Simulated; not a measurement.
## LaTaN2O (C2/m): cost and accuracy of phonon frequencies

Which level is worth its cost for the vibrations of LaTaN2O (C2/m)?

Program: an electronic-structure code. Level of theory: DFT PBEsol, scalar-relativistic, plane waves, PAW, in the first sound run; inputs show where later runs differ. Results are calculated unless marked as measured.

## 1. Starting point

The structure is monoclinic, space group C2/m (No. 12). Conventional cell: a = 7.967 Å, b = 8.071 Å, c = 5.735 Å, α = 90.00°, β = 133.64°, γ = 90.00°. La has 7 N at 2.47 to 3.17 Å and 4 O at 2.60 to 3.24 Å nearest. Nearest to Ta lie 2 O at 2.05 Å and 4 N at 2.08 Å. N has 2 Ta at 2.08 Å and 4 La at 2.71 to 2.97 Å nearest. Nearest to N lie 2 Ta at 2.08 Å and 3 La at 2.47 to 3.17 Å. Nearest to O lie 2 Ta at 2.05 Å and 4 La at 2.60 to 3.24 Å. Farther neighbours and most contacts between anions are not listed.

As a file:

```cif
data_structure
_symmetry_space_group_name_H-M 'P 1'
_symmetry_Int_Tables_number 1
_cell_length_a 5.6703
_cell_length_b 5.6703
_cell_length_c 5.7346
_cell_angle_alpha 119.001
_cell_angle_beta 119.001
_cell_angle_gamma 90.742
_cell_volume 133.42
loop_
_atom_site_label
_atom_site_type_symbol
_atom_site_fract_x
_atom_site_fract_y
_atom_site_fract_z
_atom_site_occupancy
La1 La 0.24957 0.24957 0.50691 1
La2 La 0.75043 0.75043 0.49309 1
Ta3 Ta 0.00000 0.50000 0.00000 1
Ta4 Ta 0.50000 0.00000 0.00000 1
N5 N 0.23120 0.76880 0.50000 1
N6 N 0.32555 0.32555 0.03148 1
N7 N 0.76880 0.23120 0.50000 1
N8 N 0.67445 0.67445 0.96852 1
O9 O 0.81089 0.18911 0.00000 1
O10 O 0.18911 0.81089 0.00000 1
```

## 2. Relaxation

Harmonic phonons are second derivatives at a point where the forces vanish, and they are wanted at zero stress, so atoms and cell are relaxed first.

File input.yaml:

```yaml
crystal:
  lattice:
    - [3.983451, -4.035399, 0.0]
    - [3.983451, 4.035399, 0.0]
    - [-3.95767, 0.0, 4.150066]
  atoms:
    - { symbol: La, position: [0.249566, 0.249566, 0.506906] }
    - { symbol: La, position: [0.750434, 0.750434, 0.493094] }
    - { symbol: Ta, position: [0.0, 0.5, 0.0] }
    - { symbol: Ta, position: [0.5, 0.0, 0.0] }
    - { symbol: "N", position: [0.2312, 0.7688, 0.5] }
    - { symbol: "N", position: [0.325549, 0.325549, 0.031479] }
    - { symbol: "N", position: [0.7688, 0.2312, 0.5] }
    - { symbol: "N", position: [0.674451, 0.674451, 0.968521] }
    - { symbol: O, position: [0.810894, 0.189106, 0.0] }
    - { symbol: O, position: [0.189106, 0.810894, 0.0] }
kpoints:
  mp_grid: { grid: [6, 6, 6] }
hamiltonian:
  xc: pbesol
scf:
  occupations: { method: gaussian, width: 0.02 }
output:
  forces: true
  stress: true
  eigenvalues: true
relax:
  adjacent_minimum: "off"
  f_tol: 0.005
  max_steps: 80
  cell: { stress_tol: 0.05 }
```

Command:

```console
dft run input.yaml --threads 16 --pin off --max-ram 61440MiB --backend cuda --events-out ev --progress --plain --runs-dir out
```

Numbers of over 12 decimals in the logs are rounded to 6 here.

The program printed:

```text
Engine: dft, aarch64-unknown-linux-gnu
Pseudopotentials: kind: paw
Pseudopotential: La, paw, valence charge 11, recommended cutoff 420 eV (normal), La.paw
Pseudopotential: Ta, paw, valence charge 13, recommended cutoff 420 eV (normal), Ta.paw
Pseudopotential: N, paw, valence charge 5, recommended cutoff 420 eV (normal), N.paw
Pseudopotential: O, paw, valence charge 6, recommended cutoff 420 eV (normal), O.paw
Functional definition: PBEsol
  exchange = pbesol_x
  correlation = pbesol_c
device memory: the entry about to start is reckoned to put 7.1 GiB on a device that reports 182.5 GiB free
GPU FFT provider: cuFFT
GPU libraries: cuBLAS 13.8.1, cuFFT 12.4.0, cuSOLVER 12.3.2
GPU matrix products: emulated (plane waves: as basis.precision tells), large ones in fixed point in workspaces of 1.00 GiB
Crystal: 10 atoms, lattice volume = 133.423 Å³
Basis set: ecut = 420 eV, 2631 PW (Γ), exchange–correlation on 80×80×80 points (8 copies of the dense FFT grid, shifted against one another)
Bands: 50, of which v1, the nominal top of the filled ones, is band 40 counted from 1 (39 counted from 0)
Symmetry: 4 space group operations
Space group: C2/m (ITA 12), of the structure as read, at distance tolerance 5.1e-5 Å
k-points: 68 of 216
Non-local potential: La, projectors of the file, l = 0: 3, l = 1: 2, l = 2: 2, l = 3: 3
Non-local potential: Ta, projectors of the file, l = 0: 3, l = 1: 2, l = 2: 2, l = 3: 1
Non-local potential: N, projectors of the file, l = 0: 2, l = 1: 2, l = 2: 1
Non-local potential: O, projectors of the file, l = 0: 2, l = 1: 2, l = 2: 1
PAW form: soft (Blöchl's): semilocal exchange-correlation on the pseudo side does not see the compensation charge
PAW frozen core: La, regenerated for the run's functional, and the local potential with it (the file was generated under x = pbe(κ = 0.804, μ = 0.219515), c = pbe(β = 0.066725))
PAW frozen core: Ta, regenerated for the run's functional, and the local potential with it (the file was generated under x = pbe(κ = 0.804, μ = 0.219515), c = pbe(β = 0.066725))
PAW frozen core: N, regenerated for the run's functional, and the local potential with it (the file was generated under x = pbe(κ = 0.804, μ = 0.219515), c = pbe(β = 0.066725))
PAW frozen core: O, regenerated for the run's functional, and the local potential with it (the file was generated under x = pbe(κ = 0.804, μ = 0.219515), c = pbe(β = 0.066725))
PAW one-centre angular grid: La, 590 points (default); XC on 64 Gauss nodes
PAW one-centre angular grid: Ta, 590 points (default); XC on 64 Gauss nodes
PAW one-centre angular grid: N, 110 points (default); XC on 64 Gauss nodes
PAW one-centre angular grid: O, 110 points (default); XC on 64 Gauss nodes
Initial density: superposition of atomic densities (neutral atoms: chi_scale 0, normalization atom), corrected by the library's trained network
Initial wavefunctions: pseudopotential atomic-orbital guess
GPU buffer pool allocated for 64000 grid points (all kernels)
GPU transforms: local potential and band sums: pruned to the plane-wave sphere, on 40×40×40
Functional: x = pbesol(κ = 0.804, μ = 0.123457), c = pbesol(β = 0.046)
SCF iter   1: F=—  HF=-34586.398065 eV  |F-HF|=—  |Δ(HF+E_count)|=         —  Δρ=1.37e-2  dr2=2.26e-1  ethr=1.77e-3  ⟨swp⟩=6.2  Hψ=13508  notcnv=0
preconditioner: auto → Resta (q_TF=auto, 2.505 Å⁻¹)  ε∞=6.4  [insulator: Δε(μ)=0.538 eV  Ē_g=10.704 eV  σ=0.020 eV  W_gap=1.00  n_scr=26 (ndim 8)  ℏωp=24.9 eV  f_vac=0.000  D(μ)=0.00/eV (n_scr^D=0)  ε∞_Penn≈6.4]
SCF iter   2: F=—  HF=-34586.351238 eV  |F-HF|=—  |Δ(HF+E_count)|=   4.68e-2  Δρ=3.80e-3  dr2=1.58e-2  ethr=2.82e-4  ⟨swp⟩=3.2  Hψ=6462  notcnv=0  defer=408
SCF iter   3: F=—  HF=-34586.348535 eV  |F-HF|=—  |Δ(HF+E_count)|=   2.70e-3  Δρ=1.67e-3  dr2=2.92e-3  ethr=1.97e-5  ⟨swp⟩=3.0  Hψ=5463  notcnv=0  defer=408
SCF iter   4: F=—  HF=-34586.348279 eV  |F-HF|=—  |Δ(HF+E_count)|=   2.56e-4  Δρ=2.77e-4  dr2=9.69e-5  ethr=3.65e-6  ⟨swp⟩=3.2  Hψ=5815  notcnv=0  defer=408
SCF iter   5: F=—  HF=-34586.348146 eV  |F-HF|=—  |Δ(HF+E_count)|=   1.34e-4  Δρ=1.76e-4  dr2=3.99e-5  ethr=1.21e-7  ⟨swp⟩=2.0  Hψ=5784  notcnv=0  defer=408
SCF iter   6: F=—  HF=-34586.348140 eV  |F-HF|=—  |Δ(HF+E_count)|=   5.23e-6  Δρ=4.34e-5  dr2=2.63e-6  ethr=4.98e-8  ⟨swp⟩=2.0  Hψ=5015  notcnv=0  defer=408
SCF iter   7: F=—  HF=-34586.348140 eV  |F-HF|=—  |Δ(HF+E_count)|=   1.77e-8  Δρ=1.10e-5  dr2=1.69e-7  ethr=3.29e-9  ⟨swp⟩=2.0  Hψ=4712  notcnv=0  defer=408
SCF iter   8: F=-34586.348140 eV  HF=-34586.348140 eV  |F-HF|=2.62e-9  |Δ(HF+E_count)|=   7.25e-8  Δρ=2.58e-6  dr2=9.83e-9  ethr=1.25e-10  ⟨swp⟩=14.5  Hψ=17173  notcnv=0
SCF 1 converged in 8 iterations: F = -34586.348140 eV  dr2 = 9.83e-9
  greatest PAW one-centre occupation: 1.000 electrons in one spin orbital (limit 2), on the Ta atom at site 3 (counted from 0), in its partial waves of l = 0
relax step   1: F+E_penalty+E_count = -34586.34814036 eV  Δ(F+E_penalty+E_count) = +0.000e0 eV  max|allowed force component| = 8.984e-2 eV/Å  Δτ_max = 0.0000 Å  P = -6.837 GPa  Ω = 133.423 Å³  (8 SCF iters, dr2 threshold 1.00e-7 eV, accepted)
device memory: the entry about to start is reckoned to put 6.9 GiB (of the 7.1 GiB reckoned in all, the device holds 0.1 GiB already) on a device that reports 182.4 GiB free
GPU FFT provider: cuFFT
GPU libraries: cuBLAS 13.8.1, cuFFT 12.4.0, cuSOLVER 12.3.2
GPU matrix products: emulated (plane waves: as basis.precision tells), large ones in fixed point in workspaces of 1.00 GiB
Crystal: 10 atoms, lattice volume = 125.998 Å³
Basis set: ecut = 420 eV, 2481 PW (Γ), exchange–correlation on 80×80×80 points (8 copies of the dense FFT grid, shifted against one another)
Initial density: handed on by an earlier stage of this run
Initial wavefunctions: those handed on with the density
GPU buffer pool allocated for 64000 grid points (all kernels)
GPU transforms: local potential and band sums: pruned to the plane-wave sphere, on 40×40×40
iter 1 solved again at ethr=1.58e-4 eV; its pass at ethr=3.10e-3 eV (dr2=1.26e-1 eV) is discarded
SCF iter   1: F=—  HF=-34586.432366 eV  |F-HF|=—  |Δ(HF+E_count)|=         —  Δρ=9.52e-3  dr2=1.31e-1  ethr=1.58e-4  ⟨swp⟩=2.4  Hψ=19598  notcnv=0
preconditioner: auto → Resta (q_TF=auto, 2.529 Å⁻¹)  ε∞=6.3  [insulator: Δε(μ)=0.740 eV  Ē_g=11.109 eV  σ=0.020 eV  W_gap=1.00  n_scr=26 (ndim 8)  ℏωp=25.6 eV  f_vac=0.000  D(μ)=0.00/eV (n_scr^D=0)  ε∞_Penn≈6.3]
SCF iter   2: F=—  HF=-34586.405866 eV  |F-HF|=—  |Δ(HF+E_count)|=   2.65e-2  Δρ=3.65e-3  dr2=1.41e-2  ethr=1.58e-4  ⟨swp⟩=3.1  Hψ=5997  notcnv=0
[...]
SCF iter   6: F=-34586.457345 eV  HF=-34586.457345 eV  |F-HF|=3.06e-8  |Δ(HF+E_count)|=   4.20e-6  Δρ=2.37e-5  dr2=6.03e-7  ethr=1.25e-9  ⟨swp⟩=8.6  Hψ=20224  notcnv=0
SCF 3 converged in 6 iterations: F = -34586.457345 eV  dr2 = 6.03e-7
relax step   3: F+E_penalty+E_count = -34586.45734469 eV  Δ(F+E_penalty+E_count) = -5.530e-2 eV  max|allowed force component| = 1.176e-1 eV/Å  Δτ_max = 0.0243 Å  P = -0.179 GPa  Ω = 129.349 Å³  energy of the carried Pulay correction = +1.249e-2 eV  (6 SCF iters, dr2 threshold 1.00e-6 eV, accepted)
[...]
relax step   4: F+E_penalty+E_count = -34586.47271866 eV  Δ(F+E_penalty+E_count) = -1.537e-2 eV  max|allowed force component| = 4.629e-2 eV/Å  Δτ_max = 0.1104 Å  P = +0.063 GPa  Ω = 129.173 Å³  energy of the carried Pulay correction = +1.303e-2 eV  (7 SCF iters, dr2 threshold 8.64e-7 eV, accepted)
[...]
relax step   5: F+E_penalty+E_count = -34586.47513675 eV  Δ(F+E_penalty+E_count) = -2.418e-3 eV  max|allowed force component| = 1.162e-2 eV/Å  Δτ_max = 0.0174 Å  P = -0.021 GPa  Ω = 129.157 Å³  energy of the carried Pulay correction = +1.308e-2 eV  (5 SCF iters, dr2 threshold 1.00e-6 eV, accepted)
[...]
relax step   6: F+E_penalty+E_count = -34586.47517855 eV  Δ(F+E_penalty+E_count) = -4.180e-5 eV  max|allowed force component| = 2.187e-3 eV/Å  Δτ_max = 0.0026 Å  P = +0.001 GPa  Ω = 129.155 Å³  energy of the carried Pulay correction = +1.309e-2 eV  (5 SCF iters, dr2 threshold 8.51e-9 eV, accepted)
[...]
relax step   7: F+E_penalty+E_count = -34586.46424228 eV  Δ(F+E_penalty+E_count) = +1.094e-2 eV  max|allowed force component| = 2.407e-3 eV/Å  Δτ_max = 0.0000 Å  P = -0.150 GPa  Ω = 129.155 Å³  stress off target by 1.90e-1 GPa  SCF on the basis re-selected at this cell (its energy is not comparable with the rows above)  (6 SCF iters)
[...]
relax step   8: F+E_penalty+E_count = -34586.46454942 eV  Δ(F+E_penalty+E_count) = -3.071e-4 eV  max|allowed force component| = 5.498e-4 eV/Å  Δτ_max = 0.0008 Å  P = -0.001 GPa  Ω = 129.070 Å³  energy of the carried Pulay correction = +2.626e-4 eV  (4 SCF iters, dr2 threshold 9.02e-8 eV, accepted)
device memory: the entry about to start is reckoned to put 6.9 GiB on a device that reports 182.5 GiB free
GPU FFT provider: cuFFT
GPU libraries: cuBLAS 13.8.1, cuFFT 12.4.0, cuSOLVER 12.3.2
GPU matrix products: emulated (plane waves: as basis.precision tells), large ones in fixed point in workspaces of 1.00 GiB
GPU buffer pool allocated for 64000 grid points (all kernels)
GPU transforms: local potential and band sums: pruned to the plane-wave sphere, on 40×40×40
iter 1 solved again at ethr=5.61e-8 eV; its pass at ethr=3.10e-3 eV (dr2=4.49e-5 eV) is discarded
SCF iter   1: F=—  HF=-34586.464299 eV  |F-HF|=—  |Δ(HF+E_count)|=         —  Δρ=6.86e-6  dr2=2.78e-8  ethr=5.61e-8  ⟨swp⟩=4.0  Hψ=24067  notcnv=0
preconditioner: auto → Resta (q_TF=auto, 2.519 Å⁻¹)  ε∞=6.3  [insulator: Δε(μ)=0.607 eV  Ē_g=10.959 eV  σ=0.020 eV  W_gap=1.00  n_scr=26 (ndim 8)  ℏωp=25.3 eV  f_vac=0.000  D(μ)=0.00/eV (n_scr^D=0)  ε∞_Penn≈6.3]
SCF iter   2: F=—  HF=-34586.464269 eV  |F-HF|=—  |Δ(HF+E_count)|=   2.98e-5  Δρ=3.59e-6  dr2=8.21e-9  ethr=3.48e-11  ⟨swp⟩=3.1  Hψ=7970  notcnv=0
SCF iter   3: F=—  HF=-34586.464269 eV  |F-HF|=—  |Δ(HF+E_count)|=   2.34e-9  Δρ=1.56e-6  dr2=3.38e-9  ethr=1.03e-11  ⟨swp⟩=2.0  Hψ=4882  notcnv=0
SCF iter   4: F=—  HF=-34586.464269 eV  |F-HF|=—  |Δ(HF+E_count)|=  3.78e-10  Δρ=3.97e-7  dr2=2.22e-10  ethr=4.23e-12  ⟨swp⟩=2.0  Hψ=4878  notcnv=0
SCF iter   5: F=-34586.464269 eV  HF=-34586.464269 eV  |F-HF|=0.00e0  |Δ(HF+E_count)|=    0.00e0  Δρ=1.43e-7  dr2=2.22e-11  ethr=1.00e-12  ⟨swp⟩=7.2  Hψ=13830  notcnv=0
SCF 9 converged in 5 iterations: F = -34586.464269 eV  dr2 = 2.22e-11
relax step   9: F+E_penalty+E_count = -34586.46426919 eV  Δ(F+E_penalty+E_count) = +2.802e-4 eV  max|allowed force component| = 5.519e-4 eV/Å  Δτ_max = 0.0000 Å  P = -0.003 GPa  Ω = 129.070 Å³  stress off target by 1.56e-2 GPa  SCF on the basis re-selected at this cell (its energy is not comparable with the rows above)  (5 SCF iters)
basis re-selected at this cell: Δ(F+E_penalty+E_count) = +2.802e-4 eV, ΔP = -0.002 GPa vs the last step (what re-selecting the basis moved, of the pressure what is left beyond the Pulay correction that the steps carried, after the strain that the cell walked since its last selection, with what the two solves' SCF thresholds leave and, on support functions, any second-order correction that the steps lacked; it is no m [...]
SCF converged after 5 iterations
Free energy (F): -34586.464269 eV
Harris-Foulkes:  -34586.464269 eV  (|F-HF|=0.00e0)
Internal energy: -34586.464269 eV  (E = F + TS)
E sigma→0 (E₀):  -34586.464269 eV
Fermi energy:    14.384581 eV
--- Per-component energies (eV) ---
  E_band       = -169.864485
  E_kinetic    = 1986.552425
  E_local      = -3157.754897  (includes V_loc(G=0)·N_el)
  E_nonlocal   = 509.656292
  E_hartree    = 1099.429766
  E_xc         = -1097.253442
  E_vxc        = -1196.770119  (∫ρ·V_xc dr)
  E_paw        = -27998.594056  (= ΣΔE_a)
  E_vpaw       = -510.413273  (= ΣTr[D̂ρ^β])
  E_aug_tail   = 0.005614  (compensation charges beyond the density's cutoff)
  E_ewald      = -5929.455254
  E_core_change = 0.949283  (= ΣΔE_core)
  E_smearing   = -0.000000  (= −TS)
  E_closure    = -0.000000  (closes the sum)
  Σ components = -34586.464269   (vs F -34586.464269, Δ=0.00e0)
--- Forces (eV/Å), atoms counted from 1 ---
  atom   1  La    -0.00004494    -0.00000000     0.00033296
  atom   2  La     0.00004494     0.00000000    -0.00033296
  atom   3  Ta     0.00000000     0.00000000     0.00000000
  atom   4  Ta     0.00000000     0.00000000     0.00000000
  atom   5  N      0.00000000    -0.00007565     0.00000000
  atom   6  N      0.00002713     0.00000000     0.00000713
  atom   7  N     -0.00000000     0.00007565    -0.00000000
  atom   8  N     -0.00002713    -0.00000000    -0.00000713
  atom   9  O     -0.00000000     0.00055194     0.00000000
  atom  10  O      0.00000000    -0.00055194    -0.00000000
  max |Σ_I F_I| component: 3.39e-21 eV/Å
--- Stress (GPa, compression-positive) ---
       -0.015549       0.000000      -0.000380
        0.000000       0.001438      -0.000000
       -0.000380      -0.000000       0.004423
  P = ⅓ Tr σ = -0.0032 GPa (-0.032 kbar)
--- Band table (eV; the first three rows and the last of 68) ---
  k-point 0: bands = [... 36 lower, 13.2046, 13.5382, 13.5718, 14.0810, 14.8663, 15.0442, 15.1224, 15.8387, ... 6 higher]
  k-point 1: bands = [... 36 lower, 13.1524, 13.1805, 13.3778, 13.7197, 15.0824, 15.4996, 15.5454, 16.1041, ... 6 higher]
  k-point 2: bands = [... 36 lower, 12.6866, 12.7962, 13.1471, 13.5838, 15.1649, 16.3654, 16.5860, 16.7173, ... 6 higher]
  k-point 67: bands = [... 36 lower, 11.7703, 13.8233, 13.8727, 13.9357, 14.7679, 16.6125, 16.7584, 17.1900, ... 6 higher]
--- Relaxed structure (7 steps of the walk, 7 accepted, 2 SCFs on fresh bases) ---
  F+E_penalty+E_count = -34586.46426919 eV   max|allowed force component| = 5.519e-4 eV/Å   (the final SCF, on the basis selected at the relaxed cell)
  cell:  # Å, volume = 129.0696 Å³
    - [3.926058, -3.986496, -0.012130]
    - [3.926058, 3.986496, -0.012130]
    - [-3.913286, 0, 4.135402]
  atoms:
    - { symbol: La, position: [0.253704, 0.253704, 0.507410] }
    - { symbol: La, position: [0.746296, 0.746296, 0.492590] }
    - { symbol: Ta, position: [-1.7889335846010823e-17, 0.500000, 0.0] }
    - { symbol: Ta, position: [0.500000, -1.7889335846010823e-17, 0.0] }
    - { symbol: N, position: [0.249990, 0.750010, 0.500000] }
    - { symbol: N, position: [0.313625, 0.313625, 1.4551204530915008e-5] }
    - { symbol: N, position: [0.750010, 0.249990, 0.500000] }
    - { symbol: N, position: [0.686375, 0.686375, 0.999985] }
    - { symbol: O, position: [0.814376, 0.185624, 0.0] }
    - { symbol: O, position: [0.185624, 0.814376, 0.0] }
```

Wall time 8.1 s (1 × NVIDIA GB200 with 16 threads of Arm Neoverse V2, shared host); peak memory 1.1 GiB; 28 s of CPU time.

Step by step:

```tsv
step	energy less that of the first step (eV)	largest force component (eV/Å)	pressure (GPa)	volume (Å³)
1	0.0000	0.0898	-6.84	133.42
2	-0.0539	0.1089	6.04	126.00
3	-0.1092	0.1176	-0.18	129.35
4	-0.1246	0.0463	0.06	129.17
5	-0.1270	0.0116	-0.02	129.16
6	-0.1270	0.0022	0.00	129.16
7*	-0.1161	0.0024	-0.15	129.16
8	-0.1164	0.0006	0.00	129.07
9*	-0.1161	0.0006	0.00	129.07
```

Relaxation steps marked * repeat the geometry before them on a plane-wave basis chosen anew for their cell, so energy and pressure can jump there.

Forces are held to the 4 operations that the run works with; a distortion that breaks them can't arise in this run.

```tsv
cell as run	before	after	change
a (Å)	5.670	5.595	-1.3 %
b (Å)	5.670	5.595	-1.3 %
c (Å)	5.735	5.693	-0.7 %
α (°)	119.00	118.94	-0.1 %
β (°)	119.00	118.94	-0.1 %
γ (°)	90.74	90.87	+0.1 %
volume (Å³/atom)	13.34	12.91	-3.3 %
```

The atoms that moved most (Å, as changes of fractional coordinates times the final cell):

```tsv
atom	dx	dy	dz	length
N7	0.000	0.150	0.000	0.150
N5	0.000	-0.150	0.000	0.150
N8	-0.030	0.000	0.130	0.133
N6	0.030	0.000	-0.130	0.133
La1	0.031	0.000	0.002	0.031
La2	-0.031	0.000	-0.002	0.031
O10	0.000	0.028	0.000	0.028
O9	0.000	-0.028	0.000	0.028
```

Final coordinates:

```
La Ta N O
1.0
     3.92606   -3.98650   -0.01213
     3.92606    3.98650   -0.01213
    -3.91329    0.00000    4.13540
La Ta N O
2 2 4 2
Direct
  0.25370 0.25370 0.50741
  0.74630 0.74630 0.49259
  0.00000 0.50000 0.00000
  0.50000 0.00000 0.00000
  0.24999 0.75001 0.50000
  0.31363 0.31363 0.00001
  0.75001 0.24999 0.50000
  0.68637 0.68637 0.99999
  0.81438 0.18562 0.00000
  0.18562 0.81438 0.00000
```

Numbers from this step:

* pressure: -0.003230 GPa
* gap on the k-mesh: 0.6072 eV
* volume per atom: 12.91 Å³
* direct gap on mesh: 0.7853 eV

In this step the volume went from 13.34 to 12.91 Å³/atom.

## 3. Relaxing to small forces for the phonons

Phonons need a cell at rest on their own settings, so the relaxation is repeated with tight tolerances on forces and stress on the k mesh and occupations of the first response run.

File input.yaml:

```yaml
crystal:
  lattice:
    - [3.9260576701, -3.9864958805, -0.0121302903]
    - [3.9260576701, 3.9864958805, -0.0121302903]
    - [-3.9132857827, 0.0, 4.1354022328]
  atoms:
    - { symbol: La, position: [0.2537040005, 0.2537040005, 0.5074099258] }
    - { symbol: La, position: [0.7462959995, 0.7462959995, 0.4925900742] }
    - { symbol: Ta, position: [0.0, 0.5, 0.0] }
    - { symbol: Ta, position: [0.5, 0.0, 0.0] }
    - { symbol: "N", position: [0.2499904927, 0.7500095073, 0.5] }
    - { symbol: "N", position: [0.3136250126, 0.3136250126, 1.45512e-05] }
    - { symbol: "N", position: [0.7500095073, 0.2499904927, 0.5] }
    - { symbol: "N", position: [0.6863749874, 0.6863749874, 0.9999854488] }
    - { symbol: O, position: [0.8143758549, 0.1856241451, 0.0] }
    - { symbol: O, position: [0.1856241451, 0.8143758549, 0.0] }
kpoints:
  mp_grid: { grid: [8, 8, 8] }
hamiltonian:
  xc: pbesol
scf:
  occupations: { method: fixed }
output:
  forces: true
  stress: true
  eigenvalues: true
relax:
  adjacent_minimum: "off"
  f_tol: 0.001
  max_steps: 60
  cell: { stress_tol: 0.01 }
```

The program printed:

```text
[...]
GPU FFT provider: cuFFT
GPU libraries: cuBLAS 13.8.1, cuFFT 12.4.0, cuSOLVER 12.3.2
[...]
Crystal: 10 atoms, lattice volume = 129.070 Å³
Basis set: ecut = 420 eV, 2549 PW (Γ), exchange–correlation on 80×80×80 points (8 copies of the dense FFT grid, shifted against one another)
[...]
- { symbol: Ta, position: [0.5, -4.618701254788249e-17, 0.0] }
    - { symbol: N, position: [0.249991, 0.750009, 0.500000] }
    - { symbol: N, position: [0.313600, 0.313600, 1.0736976851291168e-5] }
    - { symbol: N, position: [0.750009, 0.249991, 0.500000] }
    - { symbol: N, position: [0.686400, 0.686400, 0.999989] }
    - { symbol: O, position: [0.814358, 0.185642, 4.336808689942018e-19] }
    - { symbol: O, position: [0.185642, 0.814358, 4.336808689942018e-19] }
[key lines of the parts left out:]
SCF converged after 6 iterations
Free energy (F): -34586.465330 eV
Fermi energy:    14.080868 eV
P = ⅓ Tr σ = 0.0003 GPa (0.003 kbar)
```

It took 6.2 s on 1 × NVIDIA GB200 with 16 threads; peak memory 1.1 GiB; 26 s of CPU time.

Little changed from the start: no atom moved by 0.005 Å and no cell edge by 0.1 %.

Numbers from this step:

```yaml
pressure: 3.44e-4 GPa
gap_on_the_k_mesh: 0.6082 eV
direct_gap_on_mesh: 0.7861 eV
```

The largest force component left is 0.44 meV/Å and the pressure is 0.000 GPa, within the tolerances set. The cell now holds 12.91 Å³/atom. Within 0.01 Å the structure now has space group Fmmm, not the C2/m of the start.

(Continued in part 2 of 3.)

[Logs are printed without paths, hosts, clocks, repeated set-up lines and the standing remarks that a program may print on its own settings, such as how far it seeks lower states.]

[Hosts, paths, dates, database ids (printed as entryN), source tags and the programs' standing remarks are cut or masked in the printed files.]
